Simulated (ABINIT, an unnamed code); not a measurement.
# KI (Fm-3m): Bethe-Salpeter spectra with ABINIT, part 2 of 3

Wanted: excitons and ε₂ of KI (Fm-3m), with cost.

ABINIT 10.8.3.22 (patched build) and the unnamed code; PBE and many-body steps on it, plane waves. Known limits of the many-body steps: not at the basis limit; no spin-orbit coupling; coarse k mesh; bindings not settled in the k mesh.

So far. Step 5 (Excitons): The lowest state lies at 4.312 eV, 1.276 eV under the direct gap. Step 6 (Triplet (no exchange term)): The lowest triplet lies at 4.217 eV; without spin-orbit coupling triplets are dark, so no spectrum is read.

### Step 7. Beyond Tamm-Dancoff

Level of this step: Bethe-Salpeter equation on PBE with a scissors shift, plane waves, norm-conserving pseudopotentials (ABINIT).

run.abi

```
acell 3*1.0 Angstrom
rprim 
  0.000000000000 3.532775000000 3.532775000000
  3.532775000000 0.000000000000 3.532775000000
  3.532775000000 3.532775000000 -0.000000000000
ntypat 2
znucl 19 53
natom 2
typat 1 2
xred 
  0.000000000000 0.000000000000 0.000000000000
  0.500000000000 0.500000000000 0.500000000000
pp_dirpath "pseudos"
pseudos "K.upf, I.upf"
ecut 33
ngkpt 2 2 2
nshiftk 1
shiftk 0 0 0
kptopt 1
chksymbreak 0
istwfk *1
occopt 1
irdwfk 1
optdriver 99
bs_calctype 1
mbpt_sciss 1.626 eV
bs_loband 6
nband 12
bs_exchange_term 1
bs_coulomb_term 11
bs_coupling 1
bs_algorithm 1
bs_freq_mesh 0 10 0.1 eV
zcut 0.15 eV
ecuteps 3.6
ecutwfn 16.5
inclvkb 2
irdscr 1
indata_prefix "in"
outdata_prefix "out"
tmpdata_prefix "tmp"
```

Run with:

```console
abinit run.abi > log
```

Numbers of over 12 decimals in the logs are rounded to 6 here.

Output:

```text
.Version 10.8.3.22 of ABINIT. v10.8.2 released Aug 2026.

 Symmetries : space group Fm -3 m (#225); Bravais cF (face-center cubic)
[... echo of the input left out ...]
== DATASET  1 ==================================================================
-   mpi_nproc: 1, omp_nthreads: -1 (-1 if OMP is not activated)

--- !DatasetInfo
iteration_state: {dtset: 1, }
dimensions: {natom: 2, nkpt: 3, mband: 12, nsppol: 1, nspinor: 1, nspden: 1, mpw: 1924, }
cutoff_energies: {ecut:  16.5, pawecutdg:  -1.0, }
electrons: {nelect:   1.60000000E+01, charge:   0.00000000E+00, occopt:   1.00000000E+00, tsmear:   1.00000000E-02, }

 Exciton: Calculation of dielectric properties by solving the Bethe-Salpeter equation
 in frequency domain and reciprocal space on a transitions basis set.
 Based on a program developed by L. Reining, V. Olevano, F. Sottile,
 S. Albrecht, and G. Onida. Incorporated in ABINIT by M. Giantomassi.

.Using double precision arithmetic ; gwpc =  8

[... cell and pseudopotentials left out ...]
--------------------------------------------------------------------------------

 ==== K-mesh for the wavefunctions ====
 Number of points in the irreducible wedge :     3
[... list of points left out ...]
 Together with 48 symmetry operations and time-reversal symmetry
 yields     8 points in the full Brillouin Zone.

 ==== Q-mesh for the screening function ====
 Number of points in the irreducible wedge :     3
[... list of points left out ...]
 Together with 48 symmetry operations and time-reversal symmetry
 yields     8 points in the full Brillouin Zone.

 vcoul_init : cutoff-mode = AUXILIARY_FUNCTION
 q-points for optical limit:   1
     1)      0.000010    0.000020    0.000030
 setmesh: FFT mesh size selected  =    25x   25x   25
[...]
q = (  0.000000  1.226886  0.000000) [r.l.u.]
 q = (  0.000000  0.000000  1.226886) [r.l.u.]
 q = (  0.000000  1.062515  1.062515) [r.l.u.]
 q = (  1.062515  0.000000  1.062515) [r.l.u.]
 q = (  1.062515  1.062515  0.000000) [r.l.u.]
 Number of electrons calculated from density =   15.9979; Expected =   16.0000
 average of density, n =  0.026884
 r_s =    2.0708
 omega_plasma =   15.8161 [eV]

. Writing resonant excitonic Hamiltonian on file out_BSR; file size=   0.00 [Gb].
. Writing coupling excitonic Hamiltonian on file out_BSC; file size=   0.00 [Gb].
. Direct diagonalization of the full excitonic Hamiltonian, Matrix size= 192
. Using LAPACK sequential version to solve FHv = ev with H positive definite.
 First excitonic eigenvalue:    4.31 [eV].
 Last  excitonic eigenvalue:   10.22 [eV].

 GW  direct gap       5.59  0.00 [eV]
 EXC direct gap       4.31  0.00 [eV]
 EXC binding energy   1.28  0.00 [eV]

 Excitonic eigenvalues up to the GW energy gap [eV]
 97 (  4.31  0.00)
 98 (  4.32  0.00)
 99 (  4.32  0.00)
100 (  5.58  0.00)

 Macroscopic dielectric function:
 omega [eV] <KS_RPA_nlf>  <GW_RPA_nlf>  <BSE>
   0.0000   3.3255   0.0000   2.8143   0.0000   3.0811   0.0000
   0.1000   3.3263   0.0023   2.8146   0.0010   3.0818   0.0021
   0.2000   3.3286   0.0046   2.8156   0.0020   3.0838   0.0042
[...]
0.8000   3.3758   0.0194   2.8362   0.0083   3.1266   0.0176
   0.9000   3.3896   0.0222   2.8421   0.0094   3.1391   0.0201

 Writing KS-RPA macroscopic dielectric function without local fields to file: out_RPA_NLF_MDF
 Writing GW-RPA macroscopic dielectric function without local fields to file: out_GW_NLF_MDF
 Writing EXC Macroscopic dielectric function to file: out_EXC_MDF

== END DATASET(S) ==============================================================
================================================================================

 -outvars: echo values of variables after computation  --------
           etotal      0.0000000000E+00
            nband          12
             nkpt           3
          spgroup         225
 [... the other variables as echoed above ...]

 Calculation completed.
```

This step gave:

| Property | Result |
| --- | --- |
| direct gap of the transition levels | 5.588 eV |
| transitions in the window | 96 |
| lowest state | 4.31 eV |
| binding of the lowest state below the direct gap | 1.278 eV |
| Coulomb term of one mesh cell | 1.436 eV |

The binding is 0.89 times the screened Coulomb term of one mesh cell (1.44 eV), so it is not shown settled.

The lowest state lies at 4.310 eV, 1.278 eV under the direct gap.

The ε₂ has structure finer than the step of the table below, so its rows give means over 0.25 eV, whole bins alone (the curve runs from 0 to 10 eV). Peaks (eV: height): BSE 4.300: 11.0, 5.700: 6.71, 6.200: 6.14, 7.300: 4.08, 9.300: 8.55; no electron-hole interaction 5.600: 6.44, 6.900: 7.10, 7.500: 11.0; Kohn-Sham, no shift 4.000: 6.11, 5.300: 7.42, 5.900: 10.7, 8.500: 11.6.

Mean over the three Cartesian directions of q; broadening 0.15 eV; transition window only. Limits: finite bands, cutoff and mesh; no spin-orbit coupling; coarse k mesh; exciton not shown settled in the k mesh. The ε₂ by photon energy; means over each step:

| photon energy (eV) | BSE | no electron-hole interaction | Kohn-Sham, no shift |
| --- | --- | --- | --- |
| 0.25 | 0.00527 | 0.00255 | 0.00580 |
| 0.50 | 0.0107 | 0.00513 | 0.0118 |
| 0.75 | 0.0164 | 0.00776 | 0.0181 |
| 1.00 | 0.0228 | 0.0106 | 0.0251 |
| 1.25 | 0.0299 | 0.0136 | 0.0331 |
| 1.50 | 0.0383 | 0.0168 | 0.0424 |
| 1.75 | 0.0484 | 0.0204 | 0.0538 |
| 2.00 | 0.0611 | 0.0244 | 0.0682 |
| 2.25 | 0.0775 | 0.0289 | 0.0873 |
| 2.50 | 0.0998 | 0.0342 | 0.114 |
| 2.75 | 0.132 | 0.0404 | 0.155 |
| 3.00 | 0.181 | 0.0479 | 0.226 |
| 3.25 | 0.265 | 0.0573 | 0.370 |
| 3.50 | 0.431 | 0.0692 | 0.781 |
| 3.75 | 0.845 | 0.0849 | 2.64 |
| 4.00 | 2.48 | 0.107 | 4.99 |
| 4.25 | 8.09 | 0.139 | 1.88 |
| 4.50 | 5.26 | 0.191 | 0.917 |
| 4.75 | 1.58 | 0.288 | 0.986 |
| 5.00 | 0.978 | 0.519 | 2.08 |
| 5.25 | 1.22 | 1.34 | 5.70 |
| 5.50 | 3.21 | 4.48 | 4.88 |
| 5.75 | 6.14 | 3.50 | 7.57 |
| 6.00 | 4.47 | 1.18 | 9.33 |
| 6.25 | 5.38 | 0.877 | 6.75 |
| 6.50 | 3.28 | 1.31 | 5.24 |
| 6.75 | 2.53 | 3.74 | 3.66 |
| 7.00 | 2.81 | 5.94 | 1.75 |
| 7.25 | 3.57 | 5.17 | 0.824 |
| 7.50 | 2.04 | 9.48 | 0.644 |
| 7.75 | 0.753 | 8.32 | 0.734 |
| 8.00 | 0.483 | 5.60 | 1.29 |
| 8.25 | 0.473 | 4.57 | 4.06 |
| 8.50 | 0.725 | 2.73 | 9.14 |
| 8.75 | 1.49 | 1.12 | 3.67 |
| 9.00 | 3.01 | 0.696 | 1.36 |
| 9.25 | 6.68 | 0.657 | 0.848 |
| 9.50 | 3.78 | 0.914 | 1.05 |
| 9.75 | 1.33 | 2.08 | 1.31 |

### Step 8. RPA with local fields (no direct term)

run.abi: that of step 7 with these lines changed.

```diff
@@ -27,8 +27,8 @@
 bs_loband 6
-nband 12
+nband 14
 bs_exchange_term 1
-bs_coulomb_term 11
-bs_coupling 1
-bs_algorithm 1
-bs_freq_mesh 0 10 0.1 eV
+bs_coulomb_term 0
+bs_coupling 0
+bs_algorithm 2
+bs_freq_mesh 0 12 0.1 eV
 zcut 0.15 eV
@@ -38,2 +38,4 @@
 irdscr 1
+bs_haydock_niter 300
+bs_haydock_tol -0.02 0
 indata_prefix "in"
```

Run with:

```console
abinit run.abi > log
```

Output:

```text
.Version 10.8.3.22 of ABINIT. v10.8.2 released Aug 2026.

 Symmetries : space group Fm -3 m (#225); Bravais cF (face-center cubic)
[... echo of the input left out ...]
== DATASET  1 ==================================================================
-   mpi_nproc: 1, omp_nthreads: -1 (-1 if OMP is not activated)

--- !DatasetInfo
iteration_state: {dtset: 1, }
dimensions: {natom: 2, nkpt: 3, mband: 14, nsppol: 1, nspinor: 1, nspden: 1, mpw: 1924, }
cutoff_energies: {ecut:  16.5, pawecutdg:  -1.0, }
[...]
0.1000   3.4585   0.0024   2.9228   0.0011   2.7361   0.0008
   0.2000   3.4609   0.0048   2.9239   0.0021   2.7369   0.0017
[...]
0.8000   3.5096   0.0201   2.9452   0.0087   2.7539   0.0069
   0.9000   3.5238   0.0229   2.9513   0.0098   2.7588   0.0078

== END DATASET(S) ==============================================================
================================================================================

 -outvars: echo values of variables after computation  --------
           etotal      0.0000000000E+00
            nband          14
             nkpt           3
          spgroup         225
 [... the other variables as echoed above ...]

 Calculation completed.
```

Numbers from this step:

- direct gap of the transition levels: 5.588 eV
- transitions in the window: 144

The ε₂ has structure finer than the step of the table below, so its rows give means over 0.5 eV, whole bins alone (the curve runs from 0 to 11.9 eV). Peaks (eV: height): BSE 5.60: 5.76, 7.80: 7.63, 10.90: 8.24, 11.70: 12.6; no electron-hole interaction 5.60: 6.45, 6.90: 7.12, 7.50: 11.0, 10.10: 11.5; Kohn-Sham, no shift 4.00: 6.12, 5.30: 7.44, 5.90: 10.8, 8.50: 11.6.

Mean over the three Cartesian directions of q; broadening 0.15 eV; transition window only. Limits: finite bands, cutoff and mesh; no spin-orbit coupling; coarse k mesh. ε₂ against photon energy; means over each step:

```csv
photon energy (eV),BSE,no electron-hole interaction,"Kohn-Sham, no shift"
0.5,0.00425,0.00532,0.0122
1.0,0.00877,0.0110,0.0261
1.5,0.0139,0.0175,0.0439
2.0,0.0201,0.0253,0.0705
2.5,0.0280,0.0355,0.118
3.0,0.0392,0.0497,0.238
3.5,0.0563,0.0717,0.941
4.0,0.0870,0.111,3.98
4.5,0.158,0.200,1.04
5.0,0.448,0.585,2.55
5.5,3.30,3.81,5.60
6.0,1.48,1.43,8.91
6.5,0.694,1.55,5.23
7.0,2.44,5.30,3.20
7.5,5.42,8.48,1.72
8.0,5.36,6.10,1.65
8.5,2.88,3.44,7.18
9.0,2.18,2.33,1.56
9.5,0.626,1.20,1.14
10.0,0.653,6.61,0.717
10.5,2.58,2.59,0.188
11.0,5.84,0.987,0.0995
11.5,6.65,1.02,0.0660
```

### Step 9. Dielectric constant by perturbation theory

This step: unnamed code; DFT, PBE, linear response to an electric field, plane waves, PAW.

ε∞ sets how strongly the crystal screens. Perturbation theory gives it with local fields and without a sum over empty bands.

input.yaml

```yaml
crystal:
  lattice:
    - [0.0, 3.532775, 3.532775]
    - [3.532775, 0.0, 3.532775]
    - [3.532775, 3.532775, 0.0]
  atoms:
    - { symbol: K, position: [0.0, 0.0, 0.0] }
    - { symbol: I, position: [0.5, 0.5, 0.5] }
kpoints:
  mp_grid: { grid: [6, 6, 6] }
hamiltonian:
  xc: pbe
scf:
  occupations: { method: fixed }
dielectric: {}
```

Run with:

```console
dft run input.yaml --threads 1 --pin off --max-ram 1382MiB --backend cpu --events-out ev --progress --plain --runs-dir out
```

Output:

```text
Engine: dft, aarch64-unknown-linux-gnu
Pseudopotentials: kind: paw
Pseudopotential: K, paw, valence charge 9, recommended cutoff 420 eV (normal), K.paw
Pseudopotential: I, paw, valence charge 17, recommended cutoff 420 eV (normal), I.paw
Functional definition: PBE
  parameter kappa = 0.804
  parameter beta = 0.066725
  exchange = pbe_x(kappa = kappa, mu = beta*pi^2/3)
  correlation = pbe_c(beta = beta)
[...]
site 0:
         1.14196   -0.00000    0.00000
         0.00000    1.14196    0.00000
         0.00000   -0.00000    1.14196
    site 1:
        -1.14196    0.00000   -0.00000
        -0.00000   -1.14196   -0.00000
        -0.00000    0.00000   -1.14196
  Z* charge neutrality: 2.420e-4 e pre-enforcement
  solved inside a basis spanned on kpoints, on 6×6×6 k-points, its susceptibility summed on 10×10×10: ε∞ is read to err by 6.0e-3, Z* by 1.8e-2 e (field_mesh: kpoints solves on kpoints); Z* is corrected for what the basis lacks
[key lines of the parts left out:]
SCF converged after 7 iterations
Free energy (F): -9053.689942 eV
Fermi energy:    2.266723 eV
```

Elapsed: 35 s, on 1 thread; peak memory 0.49 GiB.

The field response gives a mean ε∞ of 2.87, which the model screening below takes as its input.

### Step 10. Model screening

This step: ABINIT 10.8.3.22 (patched build); Bethe-Salpeter equation on PBE with a scissors shift, plane waves, norm-conserving pseudopotentials.

run.abi: that of step 8 with these lines changed.

```diff
@@ -29,3 +29,3 @@
 bs_exchange_term 1
-bs_coulomb_term 0
+bs_coulomb_term 21
 bs_coupling 0
@@ -37,3 +37,4 @@
 inclvkb 2
-irdscr 1
+mdf_epsinf 2.87
+irdden 1
 bs_haydock_niter 300
```

Run with:

```console
abinit run.abi > log
```

Output:

```text
.Version 10.8.3.22 of ABINIT. v10.8.2 released Aug 2026.

 Symmetries : space group Fm -3 m (#225); Bravais cF (face-center cubic)
[... echo of the input left out ...]
== DATASET  1 ==================================================================
-   mpi_nproc: 1, omp_nthreads: -1 (-1 if OMP is not activated)

--- !DatasetInfo
iteration_state: {dtset: 1, }
dimensions: {natom: 2, nkpt: 3, mband: 14, nsppol: 1, nspinor: 1, nspden: 1, mpw: 1924, }
cutoff_energies: {ecut:  16.5, pawecutdg:  -1.0, }
[...]
0.1000   3.4585   0.0024   2.9228   0.0011   3.3359   0.0022
   0.2000   3.4609   0.0048   2.9239   0.0021   3.3381   0.0043
[...]
0.8000   3.5096   0.0201   2.9452   0.0087   3.3825   0.0183
   0.9000   3.5238   0.0229   2.9513   0.0098   3.3954   0.0208

== END DATASET(S) ==============================================================
================================================================================

 -outvars: echo values of variables after computation  --------
           etotal      0.0000000000E+00
            nband          14
             nkpt           3
          spgroup         225
 [... the other variables as echoed above ...]

 Calculation completed.
```

Numbers from this step:

| Property | Result |
| --- | --- |
| direct gap of the transition levels | 5.588 eV |
| transitions in the window | 144 |
| Coulomb term of one mesh cell | 1.599 eV |

Mean over the three Cartesian directions of q; broadening 0.15 eV; transition window only. Limits: finite bands, cutoff and mesh; no spin-orbit coupling; coarse k mesh; exciton not shown settled in the k mesh. ε₂ against photon energy; read off at these points:

```csv
photon energy (eV),BSE,no electron-hole interaction,"Kohn-Sham, no shift"
0.00,0,0,0
0.30,0.00657,0.0032,0.0072
0.60,0.0133,0.0064,0.0147
1.00,0.0235,0.011,0.0259
1.30,0.0325,0.0147,0.0358
1.60,0.0434,0.0189,0.0478
1.90,0.0571,0.0235,0.0633
2.30,0.0832,0.0309,0.0935
2.60,0.113,0.0377,0.130
2.90,0.162,0.0461,0.193
3.20,0.250,0.0568,0.324
3.50,0.448,0.0709,0.716
3.90,1.65,0.0989,5.54
4.20,9.02,0.133,2.05
4.50,2.63,0.192,0.876
4.80,0.982,0.313,1.03
5.10,0.940,0.662,2.90
5.50,3.63,4.84,4.25
5.70,7.20,4.27,5.85
5.80,5.25,2.36,9.46
6.10,8.11,0.904,9.14
6.40,3.74,0.990,5.25
6.80,2.48,4.41,3.85
7.10,3.16,4.53,2.91
7.40,2.41,8.42,1.94
7.70,4.60,8.97,0.950
8.00,1.12,5.14,1.29
8.40,0.733,3.98,8.66
8.70,1.25,2.72,4.13
9.00,3.67,2.20,1.32
9.20,11.0,1.10,0.883
9.30,9.95,0.967,0.780
9.60,2.66,1.22,1.40
10.00,3.34,7.42,0.609
10.30,1.86,4.84,0.241
10.60,0.545,1.38,0.164
10.90,0.279,0.794,0.107
11.30,0.154,1.73,0.0753
11.60,0.113,0.674,0.0612
11.90,0.0872,0.255,0.0511
```

### Step 11. Empty states on the mesh, 4×4×4 mesh, 22 bands

This step: DFT, PBE, plane waves, norm-conserving pseudopotentials.

run.abi

```
acell 3*1.0 Angstrom
rprim 
  0.000000000000 3.532775000000 3.532775000000
  3.532775000000 0.000000000000 3.532775000000
  3.532775000000 3.532775000000 -0.000000000000
ntypat 2
znucl 19 53
natom 2
typat 1 2
xred 
  0.000000000000 0.000000000000 0.000000000000
  0.500000000000 0.500000000000 0.500000000000
pp_dirpath "pseudos"
pseudos "K.upf, I.upf"
ecut 33
ngkpt 4 4 4
nshiftk 1
shiftk 0.11 0.21 0.31
kptopt 3
chksymbreak 0
iscf -2
irdden 1
istwfk *1
nband 22
nbdbuf 4
tolwfr 1e-09
nstep 60
prtvol 0
indata_prefix "in"
outdata_prefix "out"
tmpdata_prefix "tmp"
```

Run with:

```console
abinit run.abi > log
```

Output:

```text
.Version 10.8.3.22 of ABINIT. v10.8.2 released Aug 2026.

 Symmetries : space group Fm -3 m (#225); Bravais cF (face-center cubic)
[... echo of the input left out ...]
== DATASET  1 ==================================================================
-   mpi_nproc: 1, omp_nthreads: -1 (-1 if OMP is not activated)

--- !DatasetInfo
iteration_state: {dtset: 1, }
dimensions: {natom: 2, nkpt: 64, mband: 22, nsppol: 1, nspinor: 1, nspden: 1, mpw: 5406, }
cutoff_energies: {ecut:  33.0, pawecutdg:  -1.0, }
[...]
-1.04299   -0.43641   -0.43618   -0.43617   -0.38120    0.00142    0.00377    0.00380
   0.15427    0.24105    0.24542    0.24639    0.27099    0.27241    0.37164    0.45525
   0.45971    0.46589    0.48109    0.49475    0.49825    0.56256
 prteigrs : prtvol=0 or 1, do not print more k-points.

== END DATASET(S) ==============================================================
================================================================================

 -outvars: echo values of variables after computation  --------
            nband          22
             nkpt          64
          spgroup         225
 [... the other variables as echoed above ...]

 Calculation completed.
```

This step gave:

```yaml
gap: 4.094 eV
k_of_the_valence_top: 0.0275, 0.0525, 0.0775
k_of_the_conduction_bottom: 0.0275, 0.0525, 0.0775
least_direct_gap: 4.094 eV
k_points_computed: 64
lowest_point_of_the_top_converged_band_above_the_valence_top: 11.35 eV
```

On this mesh the gap is 4.094 eV.

### Step 12. Denser, shifted k mesh (4×4×4)

This step: Bethe-Salpeter equation on PBE with a scissors shift, plane waves, norm-conserving pseudopotentials.

run.abi: that of step 11 with these lines changed.

```diff
@@ -20,10 +20,23 @@
 chksymbreak 0
-iscf -2
+istwfk *1
+occopt 1
+irdwfk 1
+optdriver 99
+bs_calctype 1
+mbpt_sciss 1.626 eV
+bs_loband 6
+nband 14
+bs_exchange_term 1
+bs_coulomb_term 21
+bs_coupling 0
+bs_algorithm 2
+bs_freq_mesh 0 12 0.1 eV
+zcut 0.15 eV
+ecuteps 3
+ecutwfn 16.5
+inclvkb 2
+mdf_epsinf 2.87
 irdden 1
-istwfk *1
-nband 22
-nbdbuf 4
-tolwfr 1e-09
-nstep 60
-prtvol 0
+bs_haydock_niter 300
+bs_haydock_tol -0.02 0
 indata_prefix "in"
```

Run with:

```console
abinit run.abi > log
```

Output:

```text
.Version 10.8.3.22 of ABINIT. v10.8.2 released Aug 2026.

 Symmetries : space group Fm -3 m (#225); Bravais cF (face-center cubic)
[... echo of the input left out ...]
== DATASET  1 ==================================================================
-   mpi_nproc: 1, omp_nthreads: -1 (-1 if OMP is not activated)

--- !DatasetInfo
iteration_state: {dtset: 1, }
dimensions: {natom: 2, nkpt: 64, mband: 14, nsppol: 1, nspinor: 1, nspden: 1, mpw: 1919, }
cutoff_energies: {ecut:  16.5, pawecutdg:  -1.0, }
[...]
0.1000   2.7980   0.0013   2.4464   0.0006   2.7092   0.0011
   0.2000   2.7993   0.0025   2.4471   0.0013   2.7103   0.0023
[...]
0.8000   2.8251   0.0105   2.4599   0.0052   2.7333   0.0093
   0.9000   2.8326   0.0120   2.4636   0.0059   2.7399   0.0106

== END DATASET(S) ==============================================================
================================================================================

 -outvars: echo values of variables after computation  --------
           etotal      0.0000000000E+00
            nband          14
             nkpt          64
          spgroup         225
 [... the other variables as echoed above ...]

 Calculation completed.
```

Numbers from this step:

* direct gap of the transition levels: 5.720 eV
* transitions in the window: 1152
* Coulomb term of one mesh cell: 0.7993 eV

The ε₂ has structure finer than the step of the table below, so its rows give means over 0.5 eV, whole bins alone (the curve runs from 0 to 11.9 eV). Peaks (eV: height): BSE 4.90: 2.89, 5.70: 5.49, 6.10: 5.18, 6.60: 3.75, 8.50: 5.36, 9.40: 4.10; no electron-hole interaction 7.60: 5.56, 9.30: 5.91; Kohn-Sham, no shift 5.90: 5.68, 7.70: 5.91.

Mean over the three Cartesian directions of q; broadening 0.15 eV; transition window only. Limits: finite bands, cutoff and mesh; no spin-orbit coupling; exciton not shown settled in the k mesh. ε₂ against photon energy; means over each step:

```csv
photon energy (eV),BSE,no electron-hole interaction,"Kohn-Sham, no shift"
0.5,0.00573,0.00321,0.00647
1.0,0.0119,0.00658,0.0135
1.5,0.0192,0.0103,0.0218
2.0,0.0284,0.0146,0.0325
2.5,0.0412,0.0197,0.0480
3.0,0.0609,0.0264,0.0739
3.5,0.0960,0.0353,0.140
4.0,0.179,0.0484,0.537
4.5,0.650,0.0700,0.521
5.0,1.98,0.118,1.63
5.5,3.28,0.412,3.50
6.0,4.63,0.538,5.20
6.5,3.37,1.22,4.08
7.0,2.35,3.08,4.00
7.5,2.33,4.92,5.22
8.0,3.42,4.38,4.36
8.5,4.84,3.92,3.64
9.0,3.35,4.84,2.57
9.5,3.48,4.93,1.42
10.0,2.12,3.68,0.611
10.5,1.09,2.89,0.199
11.0,0.445,1.68,0.0984
11.5,0.143,0.769,0.0654
```

(Continued in part 3 of 3.)

[Paths, hosts, dates, memory and timing lines, banners, echoed tables and standing remarks are left out of the program output.]

[Logs are printed without paths, hosts, clocks, repeated set-up lines and the standing remarks that a program may print on its own settings, such as how far it seeks lower states.]

[Runs of the session that timed out or met a known fault of the program may be left out.]

[Hosts, paths, dates, database ids (printed as entryN), source tags and the programs' standing remarks are cut or masked in the printed files.]

[G0W0 gaps are taken among the corrected bands and points alone; a level outside them can change the order at an edge.]

[Where the unnamed code stands beside ABINIT at settings called matched, ABINIT's density can come from a denser mesh and the files from another edition; pairs whose starting gaps differed by over 0.03 eV were left out, so agreement reads better than it is.]
